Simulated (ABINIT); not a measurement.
# A GW chain in ABINIT: LiNbO3 (R3c), part 2 of 3

Wanted: ground state, empty states, screening and self-energy for LiNbO3 (R3c).

ABINIT 10.8.3; PBE and many-body steps on it, plane waves. Known limits of the many-body steps: not at the basis limit; screening head approximate.

So far. Step 2 (Ground state): The gap is indirect, with the least direct gap 0.016 eV higher.

## (3) Bands along the symmetry lines

Level of this step: DFT, PBE with spin-orbit coupling, plane waves, norm-conserving pseudopotentials (ABINIT).

The cheap functional maps the bands first; the places of the edges decide which points the dearer methods must see.

Contents of run.abi:

```
acell 3*1.0 Angstrom
rprim 
  2.575800000019 1.487138823389 4.623000000000
  -2.575800000018 1.487138823389 4.623000000000
  0.000000000000 -2.974277646779 4.623000000000
ntypat 3
znucl 3 41 8
natom 10
typat 1 1 2 2 3 3 3 3 3 3
xred 
  0.281500000000 0.281500000000 0.281500000000
  0.781500000000 0.781500000000 0.781500000000
  0.000055000000 0.000055000000 0.000055000000
  0.500055000000 0.500055000000 0.500055000000
  0.112310000000 0.358360000000 0.719590000000
  0.719590000000 0.112310000000 0.358360000000
  0.358360000000 0.719590000000 0.112310000000
  0.219590000000 0.858360000000 0.612310000000
  0.858360000000 0.612310000000 0.219590000000
  0.612310000000 0.219590000000 0.858360000000
pp_dirpath "pseudos"
pseudos "Li.upf, Nb.upf, O.upf"
ecut 37
nspinor 2
iscf -2
irdden 1
kptopt 0
nkpt 31
kpt 
  0.00000000 0.00000000 0.00000000
  -0.12500000 -0.12500000 -0.12500000
  -0.25000000 -0.25000000 -0.25000000
  -0.37500000 -0.37500000 -0.37500000
  -0.50000000 -0.50000000 -0.50000000
  -0.50000000 -0.43391329 -0.56608671
  -0.50000000 -0.36782657 -0.63217342
  -0.50000000 -0.30173986 -0.69826014
  -0.50000000 -0.23565315 -0.76434685
  -0.23565315 0.23565315 -0.50000000
  -0.17673986 0.17673986 -0.50000000
  -0.11782658 0.11782658 -0.50000000
  -0.05891329 0.05891329 -0.50000000
  0.00000000 0.00000000 -0.50000000
  0.00000000 0.00000000 -0.37500000
  0.00000000 0.00000000 -0.25000000
  0.00000000 0.00000000 -0.12500000
  0.00000000 0.00000000 0.00000000
  0.00000000 0.09195664 -0.09195664
  0.00000000 0.18391329 -0.18391329
  0.00000000 0.27586993 -0.27586993
  0.00000000 0.36782657 -0.36782657
  -0.36782657 0.00000000 -0.63217343
  -0.40086993 0.00000000 -0.59913007
  -0.43391329 0.00000000 -0.56608671
  -0.46695664 0.00000000 -0.53304336
  -0.50000000 0.00000000 -0.50000000
  -0.37500000 0.00000000 -0.37500000
  -0.25000000 0.00000000 -0.25000000
  -0.12500000 0.00000000 -0.12500000
  0.00000000 0.00000000 0.00000000
istwfk *1
nband 84
nbdbuf 6
tolwfr 1e-08
nstep 40
prtwf 0
prtvol 0
indata_prefix "in"
outdata_prefix "out"
tmpdata_prefix "tmp"
```

Command:

```console
$ OMP_NUM_THREADS=1 mpirun -n 4 abinit run.abi > log
```

Numbers of over 12 decimals in the logs are rounded to 6 here.

The log of the run:

```text
.Version 10.8.3 of ABINIT. v10.8.2 released Aug 2026.

 Symmetries : space group R3 c (#161); Bravais hR (rhombohedral)
[... echo of the input left out ...]
== DATASET  1 ==================================================================
-   mpi_nproc: 4, omp_nthreads: 1 (-1 if OMP is not activated)

--- !DatasetInfo
iteration_state: {dtset: 1, }
dimensions: {natom: 10, nkpt: 31, mband: 84, nsppol: 1, nspinor: 2, nspden: 1, mpw: 7739, }
cutoff_energies: {ecut:  37.0, pawecutdg:  -1.0, }
electrons: {nelect:   6.80000000E+01, charge:   0.00000000E+00, occopt:   1.00000000E+00, tsmear:   1.00000000E-02, }

 Real(R)+Recip(G) space primitive vectors, cartesian coordinates (Bohr,Bohr^-1):
 R(1)=  4.8675566  2.8102851  8.7362039  G(1)=  0.1027209  0.0593060  0.0381554
 R(2)= -4.8675566  2.8102851  8.7362039  G(2)= -0.1027209  0.0593060  0.0381554
 R(3)=  0.0000000 -5.6205702  8.7362039  G(3)=  0.0000000 -0.1186119  0.0381554
 Unit cell volume ucvol=  7.1702681E+02 bohr^3
 Angles (23,13,12)=  5.58832370E+01  5.58832370E+01  5.58832370E+01 degrees

 getcut: wavevector=  0.0000  0.0000  0.0000  ngfft=  60  60  60
         ecut(hartree)=     37.000   => boxcut(ratio)=   2.10943

--- Pseudopotential description ------------------------------------------------
- Li Generated using ONCVPSP code by D. R. Hamann
-  3.00000   3.00000  180418                  znucl, zion, pspdat
12 -101130 1 -1 1944                          pspcod,pspxc,lmax,lloc,mmax
     nproj     2     2     0     0
     spin-orbit psp
        nprojso     3     0     0
  pspatm : epsatm=    2.74388100
         --- l  ekb(1:nproj) -->
             0   -4.951545   -1.544799
             1   -2.250662   -0.474686
  spin-orbit 1    0.001498   -0.000454    0.000195
 pspatm: atomic psp has been read  and splines computed

- Nb Generated using ONCVPSP code by D. R. Hamann
- 41.00000  13.00000  180420                  znucl, zion, pspdat
12 -101130 2 -1 1680                          pspcod,pspxc,lmax,lloc,mmax
     nproj     2     3     3     0
     spin-orbit psp
        nprojso     4     3     0
  pspatm : epsatm=   15.71605667
         --- l  ekb(1:nproj) -->
             0    1.339549   12.945194
             1    7.748384    0.781498    0.004929
             2    3.561342    1.100661    0.000564
  spin-orbit 1   -0.391967    0.239668    0.042534   -0.000101
  spin-orbit 2    0.178024    0.012428   -0.011435
 pspatm: atomic psp has been read  and splines computed

- O Generated using ONCVPSP code by D. R. Hamann
-  8.00000   6.00000  180423                  znucl, zion, pspdat
12 -101130 2 -1 936                           pspcod,pspxc,lmax,lloc,mmax
     nproj     2     2     2     0
     spin-orbit psp
        nprojso     2     2     0
  pspatm : epsatm=    6.19737341
         --- l  ekb(1:nproj) -->
[...]
spin-orbit 1    0.006511    0.001986
  spin-orbit 2   -0.000439    0.000281
[...]
Non-SCF case, kpt   31 (  0.00000  0.00000  0.00000), residuals and eigenvalues=
[...]
3.1490E-01  3.1490E-01  3.5416E-01  3.5416E-01  3.5641E-01  3.5641E-01
  3.6272E-01  3.6272E-01  4.3400E-01  4.3413E-01  4.4854E-01  4.4887E-01

--- !ResultsGS
iteration_state: {dtset: 1, }
comment   : Summary of ground state results
lattice_vectors:
- [  4.8675566,   2.8102851,   8.7362039, ]
- [ -4.8675566,   2.8102851,   8.7362039, ]
- [  0.0000000,  -5.6205702,   8.7362039, ]
lattice_lengths: [  10.38807,   10.38807,   10.38807, ]
lattice_angles: [ 55.883,  55.883,  55.883, ] # degrees, (23, 13, 12)
lattice_volume:   7.1702681E+02
convergence: {deltae:  0.000E+00, res2:  0.000E+00, residm:  9.992E-09, diffor:  0.000E+00, }
etotal    :  -2.38669168E+02
entropy   :   0.00000000E+00
fermie    :   1.64848407E-01
cartesian_stress_tensor: null
pressure_GPa: null
xred      :
- [  2.8150E-01,   2.8150E-01,   2.8150E-01, Li]
- [  7.8150E-01,   7.8150E-01,   7.8150E-01, Li]
- [  5.5000E-05,   5.5000E-05,   5.5000E-05, Nb]
- [  5.0006E-01,   5.0005E-01,   5.0005E-01, Nb]
- [  1.1231E-01,   3.5836E-01,   7.1959E-01,  O]
- [  7.1959E-01,   1.1231E-01,   3.5836E-01,  O]
- [  3.5836E-01,   7.1959E-01,   1.1231E-01,  O]
- [  2.1959E-01,   8.5836E-01,   6.1231E-01,  O]
- [  8.5836E-01,   6.1231E-01,   2.1959E-01,  O]
- [  6.1231E-01,   2.1959E-01,   8.5836E-01,  O]
cartesian_forces: null
force_length_stats: {min: null, max: null, mean: null, }

 Integrated electronic density in atomic spheres:
 ------------------------------------------------
 Atom  Sphere_radius  Integrated_density
[...]
================================================================================

 ----iterations are completed or convergence reached----

 Mean square residual over all n,k,spin=   58.675E-10; max=  99.917E-10
 reduced coordinates (array xred) for   10 atoms
[...]
0.858360000000      0.612310000000      0.219590000000
       0.612310000000      0.219590000000      0.858360000000

 cartesian coordinates (angstrom) at end:
[...]
length scales=  1.889726125908  1.889726125908  1.889726125908 bohr
              =  1.000000000000  1.000000000000  1.000000000000 angstroms
 prteigrs : about to open file out_EIG
 Eigenvalues (hartree) for nkpt=  31  k points:
 kpt#   1, nband= 84, wtk=  1.00000, kpt=  0.0000  0.0000  0.0000 (reduced coord)
[...]
kpt#   2, nband= 84, wtk=  1.00000, kpt= -0.1250 -0.1250 -0.1250 (reduced coord)
[...]
kpt#   3, nband= 84, wtk=  1.00000, kpt= -0.2500 -0.2500 -0.2500 (reduced coord)
[...]
kpt#  30, nband= 84, wtk=  1.00000, kpt= -0.1250  0.0000 -0.1250 (reduced coord)
[...]
0.43930    0.43983    0.44838    0.45170
 kpt#  31, nband= 84, wtk=  1.00000, kpt=  0.0000  0.0000  0.0000 (reduced coord)
[...]
0.16421    0.16421    0.16485    0.16485    0.29693    0.29693    0.29792    0.29792
   0.31490    0.31490    0.35416    0.35416    0.35641    0.35641    0.36272    0.36272
   0.43400    0.43413    0.44854    0.44887

== END DATASET(S) ==============================================================
================================================================================

 -outvars: echo values of variables after computation  --------
            nband          84
             nkpt          31
          spgroup         161
 [... the other variables as echoed above ...]

 Calculation completed.
```

Wall time 8.7 min (4 MPI ranks of Arm Neoverse V1, shared host); peak memory 1 GiB; 35 min of CPU time.

This step gave:

```
gap                        : 3.547 eV
k of the valence top       : -0.125, -0.125, -0.125
k of the conduction bottom : -0.4009, 0, -0.5991
least direct gap           : 3.594 eV
```

The gap is 3.547 eV, −0.031 eV from the run before at this level.

The electronic bands at the labelled points (eV, zero at the top of the highest filled band):

```csv
point,band 65,band 66,band 67,band 68,band 69,band 70,band 71,band 72
Γ,-0.03,-0.03,-0.01,-0.01,3.58,3.58,3.61,3.61
halfway,-0.05,-0.05,-0.03,-0.03,3.97,4.03,4.03,4.03
T,-0.32,-0.32,-0.31,-0.31,4.64,4.64,4.64,4.64
halfway,-0.27,-0.27,-0.26,-0.26,4.27,4.27,4.34,4.34
H2,-0.28,-0.28,-0.26,-0.26,3.89,3.89,3.96,3.96
jump to H0,-0.28,-0.28,-0.26,-0.26,3.89,3.89,3.96,3.96
halfway,-0.20,-0.20,-0.18,-0.18,3.77,3.77,3.84,3.84
L,-0.24,-0.24,-0.23,-0.23,3.89,3.89,3.92,3.92
halfway,-0.22,-0.22,-0.10,-0.09,3.60,3.68,3.74,3.79
Γ,-0.03,-0.03,-0.01,-0.01,3.58,3.58,3.61,3.61
halfway,-0.30,-0.30,-0.07,-0.07,3.65,3.73,3.93,3.99
S0,-0.42,-0.40,-0.12,-0.12,3.55,3.61,4.08,4.12
jump to S2,-0.42,-0.40,-0.12,-0.12,3.55,3.61,4.08,4.12
halfway,-0.45,-0.42,-0.16,-0.15,3.59,3.63,4.14,4.17
F,-0.49,-0.49,-0.20,-0.20,3.69,3.69,4.17,4.17
halfway,-0.31,-0.30,-0.10,-0.09,3.65,3.67,4.13,4.14
Γ,-0.03,-0.03,-0.01,-0.01,3.58,3.58,3.61,3.61
```

## (4) Empty states on the mesh, 4×4×4 mesh, 166 bands

The sums over transitions need many empty states on a uniform mesh; this step solves for them.

Contents of run.abi:

```
acell 3*1.0 Angstrom
rprim 
  2.575800000019 1.487138823389 4.623000000000
  -2.575800000018 1.487138823389 4.623000000000
  0.000000000000 -2.974277646779 4.623000000000
ntypat 3
znucl 3 41 8
natom 10
typat 1 1 2 2 3 3 3 3 3 3
xred 
  0.281500000000 0.281500000000 0.281500000000
  0.781500000000 0.781500000000 0.781500000000
  0.000055000000 0.000055000000 0.000055000000
  0.500055000000 0.500055000000 0.500055000000
  0.112310000000 0.358360000000 0.719590000000
  0.719590000000 0.112310000000 0.358360000000
  0.358360000000 0.719590000000 0.112310000000
  0.219590000000 0.858360000000 0.612310000000
  0.858360000000 0.612310000000 0.219590000000
  0.612310000000 0.219590000000 0.858360000000
pp_dirpath "pseudos"
pseudos "Li.upf, Nb.upf, O.upf"
ecut 37
nspinor 2
ngkpt 4 4 4
nshiftk 1
shiftk 0 0 0
kptopt 1
chksymbreak 0
iscf -2
irdden 1
istwfk *1
nband 166
nbdbuf 14
tolwfr 1e-09
nstep 60
prtvol 0
indata_prefix "in"
outdata_prefix "out"
tmpdata_prefix "tmp"
```

The log of the run:

```text
.Version 10.8.3 of ABINIT. v10.8.2 released Aug 2026.

 Symmetries : space group R3 c (#161); Bravais hR (rhombohedral)
[... echo of the input left out ...]
== DATASET  1 ==================================================================
-   mpi_nproc: 4, omp_nthreads: 1 (-1 if OMP is not activated)

--- !DatasetInfo
iteration_state: {dtset: 1, }
dimensions: {natom: 10, nkpt: 13, mband: 166, nsppol: 1, nspinor: 2, nspden: 1, mpw: 7739, }
cutoff_energies: {ecut:  37.0, pawecutdg:  -1.0, }
electrons: {nelect:   6.80000000E+01, charge:   0.00000000E+00, occopt:   1.00000000E+00, tsmear:   1.00000000E-02, }

 Real(R)+Recip(G) space primitive vectors, cartesian coordinates (Bohr,Bohr^-1):
 R(1)=  4.8675566  2.8102851  8.7362039  G(1)=  0.1027209  0.0593060  0.0381554
 R(2)= -4.8675566  2.8102851  8.7362039  G(2)= -0.1027209  0.0593060  0.0381554
 R(3)=  0.0000000 -5.6205702  8.7362039  G(3)=  0.0000000 -0.1186119  0.0381554
 Unit cell volume ucvol=  7.1702681E+02 bohr^3
 Angles (23,13,12)=  5.58832370E+01  5.58832370E+01  5.58832370E+01 degrees

 getcut: wavevector=  0.0000  0.0000  0.0000  ngfft=  60  60  60
         ecut(hartree)=     37.000   => boxcut(ratio)=   2.10943

--- Pseudopotential description ------------------------------------------------
- Li Generated using ONCVPSP code by D. R. Hamann
-  3.00000   3.00000  180418                  znucl, zion, pspdat
12 -101130 1 -1 1944                          pspcod,pspxc,lmax,lloc,mmax
     nproj     2     2     0     0
     spin-orbit psp
        nprojso     3     0     0
  pspatm : epsatm=    2.74388100
         --- l  ekb(1:nproj) -->
             0   -4.951545   -1.544799
             1   -2.250662   -0.474686
  spin-orbit 1    0.001498   -0.000454    0.000195
 pspatm: atomic psp has been read  and splines computed

- Nb Generated using ONCVPSP code by D. R. Hamann
- 41.00000  13.00000  180420                  znucl, zion, pspdat
12 -101130 2 -1 1680                          pspcod,pspxc,lmax,lloc,mmax
     nproj     2     3     3     0
     spin-orbit psp
        nprojso     4     3     0
  pspatm : epsatm=   15.71605667
         --- l  ekb(1:nproj) -->
             0    1.339549   12.945194
             1    7.748384    0.781498    0.004929
             2    3.561342    1.100661    0.000564
  spin-orbit 1   -0.391967    0.239668    0.042534   -0.000101
  spin-orbit 2    0.178024    0.012428   -0.011435
 pspatm: atomic psp has been read  and splines computed

- O Generated using ONCVPSP code by D. R. Hamann
-  8.00000   6.00000  180423                  znucl, zion, pspdat
12 -101130 2 -1 936                           pspcod,pspxc,lmax,lloc,mmax
     nproj     2     2     2     0
     spin-orbit psp
        nprojso     2     2     0
  pspatm : epsatm=    6.19737341
         --- l  ekb(1:nproj) -->
[...]
spin-orbit 1    0.006511    0.001986
  spin-orbit 2   -0.000439    0.000281
[...]
6.38E-10  9.21E-10  5.38E-10  7.20E-10  6.73E-10  7.36E-10  4.38E-10  5.00E-10
[...]
9.50E-10  1.66E-08  4.22E-06  1.25E-05  1.80E-04  6.53E-04
 -1.8229E+00 -1.8229E+00 -1.8223E+00 -1.8223E+00 -1.3994E+00 -1.3994E+00
 -1.3993E+00 -1.3993E+00 -1.0036E+00 -1.0036E+00 -9.9888E-01 -9.9888E-01
[...]
1.2153E+00  1.2153E+00  1.2161E+00  1.2161E+00  1.2179E+00  1.2179E+00
  1.2802E+00  1.2805E+00  1.2815E+00  1.2840E+00
 prteigrs : prtvol=0 or 1, do not print more k-points.

--- !ResultsGS
iteration_state: {dtset: 1, }
comment   : Summary of ground state results
lattice_vectors:
- [  4.8675566,   2.8102851,   8.7362039, ]
- [ -4.8675566,   2.8102851,   8.7362039, ]
- [  0.0000000,  -5.6205702,   8.7362039, ]
lattice_lengths: [  10.38807,   10.38807,   10.38807, ]
lattice_angles: [ 55.883,  55.883,  55.883, ] # degrees, (23, 13, 12)
lattice_volume:   7.1702681E+02
convergence: {deltae:  0.000E+00, res2:  0.000E+00, residm:  9.989E-10, diffor:  0.000E+00, }
etotal    :  -2.38669168E+02
entropy   :   0.00000000E+00
fermie    :   1.64848407E-01
cartesian_stress_tensor: null
pressure_GPa: null
xred      :
- [  2.8150E-01,   2.8150E-01,   2.8150E-01, Li]
- [  7.8150E-01,   7.8150E-01,   7.8150E-01, Li]
- [  5.5000E-05,   5.5000E-05,   5.5000E-05, Nb]
- [  5.0006E-01,   5.0005E-01,   5.0005E-01, Nb]
- [  1.1231E-01,   3.5836E-01,   7.1959E-01,  O]
- [  7.1959E-01,   1.1231E-01,   3.5836E-01,  O]
- [  3.5836E-01,   7.1959E-01,   1.1231E-01,  O]
- [  2.1959E-01,   8.5836E-01,   6.1231E-01,  O]
- [  8.5836E-01,   6.1231E-01,   2.1959E-01,  O]
- [  6.1231E-01,   2.1959E-01,   8.5836E-01,  O]
cartesian_forces: null
force_length_stats: {min: null, max: null, mean: null, }

 Integrated electronic density in atomic spheres:
 ------------------------------------------------
 Atom  Sphere_radius  Integrated_density
[...]
================================================================================

 ----iterations are completed or convergence reached----

 Mean square residual over all n,k,spin=   50.755E-11; max=  99.886E-11
 reduced coordinates (array xred) for   10 atoms
[...]
0.858360000000      0.612310000000      0.219590000000
       0.612310000000      0.219590000000      0.858360000000

 cartesian coordinates (angstrom) at end:
[...]
9      0.633776     1.533969     7.814072
   10      1.011568    -1.315850     7.814072
 length scales=  1.889726125908  1.889726125908  1.889726125908 bohr
              =  1.000000000000  1.000000000000  1.000000000000 angstroms
 prteigrs : about to open file out_EIG
 Eigenvalues (hartree) for nkpt=  13  k points:
 kpt#   1, nband=166, wtk=  0.01563, kpt=  0.0000  0.0000  0.0000 (reduced coord)
[...]
1.11049    1.11049    1.11186    1.11186    1.11778    1.11778    1.17529    1.17529
   1.19138    1.19138    1.21445    1.21445    1.21527    1.21527    1.21609    1.21609
   1.21789    1.21789    1.28025    1.28046    1.28148    1.28397
 prteigrs : prtvol=0 or 1, do not print more k-points.

== END DATASET(S) ==============================================================
================================================================================

 -outvars: echo values of variables after computation  --------
            nband         166
             nkpt          13
          spgroup         161
 [... the other variables as echoed above ...]

 Calculation completed.
```

The job ended after 9.3 min (4 MPI ranks; peak memory 0.91 GiB).

Numbers from this step:

```yaml
gap: 3.578 eV
k_of_the_valence_top: 0, 0, 0
k_of_the_conduction_bottom: 0.5, 0.25, 0
least_direct_gap: 3.594 eV
k_points_computed: 13
lowest_point_of_the_top_converged_band_above_the_valence_top: 26.99 eV
```

On this mesh the gap is 3.578 eV.

## (5) Screening, 4×4×4 mesh, 152 bands, screening to 81.6 eV

The RPA dielectric matrix is built and inverted for each q.

This step: RPA screening on PBE with spin-orbit coupling, plane waves, norm-conserving pseudopotentials.

run.abi: that of step 4 with these lines changed.

```diff
@@ -29,10 +29,11 @@
 chksymbreak 0
-iscf -2
-irdden 1
 istwfk *1
-nband 166
-nbdbuf 14
-tolwfr 1e-09
-nstep 60
-prtvol 0
+occopt 1
+irdwfk 1
+optdriver 3
+nband 152
+ecuteps 3
+inclvkb 0
+awtr 1
+symchi 1
 indata_prefix "in"
```

The log of the run:

```text
.Version 10.8.3 of ABINIT. v10.8.2 released Aug 2026.

 Symmetries : space group R3 c (#161); Bravais hR (rhombohedral)
[... echo of the input left out ...]
== DATASET  1 ==================================================================
-   mpi_nproc: 4, omp_nthreads: 1 (-1 if OMP is not activated)

--- !DatasetInfo
iteration_state: {dtset: 1, }
dimensions: {natom: 10, nkpt: 13, mband: 152, nsppol: 1, nspinor: 2, nspden: 1, mpw: 7739, }
cutoff_energies: {ecut:  37.0, pawecutdg:  -1.0, }
electrons: {nelect:   6.80000000E+01, charge:   0.00000000E+00, occopt:   1.00000000E+00, tsmear:   1.00000000E-02, }

 SCREENING: Calculation of the susceptibility and dielectric matrices

 Based on a program developped by R.W. Godby, V. Olevano, G. Onida, and L. Reining.
 Incorporated in ABINIT by V. Olevano, G.-M. Rignanese, and M. Torrent.
.Using double precision arithmetic ; gwpc =  8

[... cell and pseudopotentials left out ...]
--------------------------------------------------------------------------------

 ==== K-mesh for the wavefunctions ====
 Number of points in the irreducible wedge :    13
[... list of points left out ...]
 Together with  6 symmetry operations and time-reversal symmetry
 yields    64 points in the full Brillouin Zone.

 ==== Q-mesh for the screening function ====
 Number of points in the irreducible wedge :    13
[... list of points left out ...]
 Together with  6 symmetry operations and time-reversal symmetry
 yields    64 points in the full Brillouin Zone.

 setmesh: FFT mesh size selected  =    40x   40x   40
          total number of points  =        64000

 vcoul_init : cutoff-mode = AUXILIARY_FUNCTION
 q-points for optical limit:   1
     1)      0.000010    0.000020    0.000030

- screening: taking advantage of time-reversal symmetry
- Maximum band index for partially occupied states nbvw = 68
- Remaining bands to be divided among processors   nbcw = 84
- Number of bands treated by each node ~21

 Number of electrons calculated from density =   68.0000; Expected =   68.0000
 average of density, n =  0.094836
 r_s =    1.3603
 omega_plasma =   29.7059 [eV]

 calculating chi0 at frequencies [eV] :
  1    0.000000E+00    0.000000E+00
  2    0.000000E+00    2.970588E+01

--------------------------------------------------------------------------------
  q-point number  1        q = ( 0.000000, 0.000000, 0.000000) [r.l.u.]
--------------------------------------------------------------------------------
[... chi0 elements left out ...]
 For q-point:  0.000010 0.000020 0.000030
  dielectric constant =   5.7152
  dielectric constant without local fields =   6.2500

  Average fulfillment of the sum rule on Im[epsilon] for q-point    1 :     31.77  [%]
[... wings left out ...]
  q-point number  2        q = ( 0.250000, 0.000000, 0.000000) [r.l.u.]
--------------------------------------------------------------------------------
[... chi0 elements left out ...]
  Average fulfillment of the sum rule on Im[epsilon] for q-point    2 :     47.87  [%]

 [... 11 further q-points ...]
```

Elapsed: 31 min, on 4 MPI ranks; peak memory 10 GiB; 2 h of CPU time.

Numbers from this step:

```
ε∞ with local fields, on this mesh, along the program's q direction : 5.715
the same without local fields                                       : 6.25
plasma frequency                                                    : 29.71 eV
plane waves in the screening matrix                                 : 175
```

Local fields lower ε∞ by 9 %.

[end of part 2 of 3]

[Paths, hosts, dates, memory and timing lines, banners, echoed tables and standing remarks are left out of the program output.]

[Logs are printed without paths, hosts, clocks, repeated set-up lines and the standing remarks that a program may print on its own settings, such as how far it seeks lower states.]

[Runs of the session that timed out or met a known fault of the program may be left out.]

[Hosts, paths, dates, database ids (printed as entryN), source tags and the programs' standing remarks are cut or masked in the printed files.]

[G0W0 gaps are taken among the corrected bands and points alone; a level outside them can change the order at an edge.]

[Where the unnamed code stands beside ABINIT at settings called matched, ABINIT's density can come from a denser mesh and the files from another edition; pairs whose starting gaps differed by over 0.03 eV were left out, so agreement reads better than it is.]
